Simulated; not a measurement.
## CeSi2Mo2C (P4/mmm): phonon-mediated transition temperature

It takes space group P4/mmm (No. 123, tetragonal). Conventional cell: a = 4.195 Å, b = 4.195 Å, c = 5.449 Å, α = 90.00°, β = 90.00°, γ = 90.00°. Nearest to Ce lie 2 C at 2.72 Å and 8 Si at 3.21 Å. Si has 2 Si at 2.44 to 3.01 Å and 4 Mo at 2.58 Å and 4 Ce at 3.21 Å nearest. Nearest to Mo lie 2 C at 2.10 Å and 4 Si at 2.58 Å. C has 4 Mo at 2.10 Å and 2 Ce at 2.72 Å nearest. Farther neighbours are not listed.

```
Ce Si Mo C
1.0
     4.19532    0.00000    0.00000
     0.00000    4.19532    0.00000
     0.00000    0.00000    5.44934
Ce Si Mo C
1 2 2 1
Direct
  0.00000 0.00000 0.50000
  0.50000 0.50000 0.72355
  0.50000 0.50000 0.27645
  0.50000 0.00000 0.00000
  0.00000 0.50000 0.00000
  0.00000 0.00000 0.00000
```

```yaml
method: DFT PBEsol, scalar-relativistic, plane waves, PAW, the trivalent lanthanide norm-conserving with 4f in the core; PAW set nc+soft_1
program: unnamed code
settings_of_one_run: cutoff 653.073 eV, 6×6×4 k-mesh, Methfessel-Paxton occupations, smearing width 0.2 eV, 12×12×12 scattering mesh, 2×2×2 q-mesh, PAW set nc+soft 1
cost: 6 runs, 29 min in all on 8 threads of Intel Xeon at 2.70GHz, shared host (the runs of this entry)
notes: The files freeze the 4f shell of Ce into the core, so its moment is left out. The program’s warnings: eigensolver not converged and mixed PAW set. The resistivity is not converged: the component that moves most changes by 21 % between the two finest meshes at 300 K. By the run’s own test λ is not converged in the fine mesh: it moves by 3 % between the two finest. The run’s transport test calls it not converged in the mesh; ρ(300 K) moves by 21 % in the component that moves most. These meshes are coarse. μ* is a typed number, phonons are harmonic, and spin fluctuations are left out; at μ* = 0.13 McMillan’s formula turns 1 % in λ into about 3.3 % in Tc.
meshes: q 2×2×2, k 6×6×4, scattering 12×12×12
coupling_constant_lambda: 0.641
log_mean_phonon_energy_omega_log: 24.5 meV
allen_dynes_tc_at_mu_star_0p1: 8.15 K
allen_dynes_tc_at_mu_star_0p13: 5.94 K
anisotropic_eliashberg_tc_at_mu_star_0p1: 8.73 K
anisotropic_eliashberg_tc_at_mu_star_0p13: 6.53 K
```

In the last run (PBEsol, q 2×2×2, k 6×6×4, scattering 12×12×12), with λ = 0.64 and ħω_log = 24.5 meV, Tc at μ* = 0.13 is 5.8 K by McMillan's formula, 5.9 K by Allen and Dynes's and 6.5 K by the anisotropic Eliashberg equations. Raising μ* from 0.10 to 0.16 lowers the Allen–Dynes value from 8.2 to 4.1 K.

[Logs are printed without paths, hosts, clocks, repeated set-up lines and the standing remarks that a program may print on its own settings, such as how far it seeks lower states.]

[Hosts, paths, dates, database ids (printed as entryN), source tags and the programs' standing remarks are cut or masked in the printed files.]
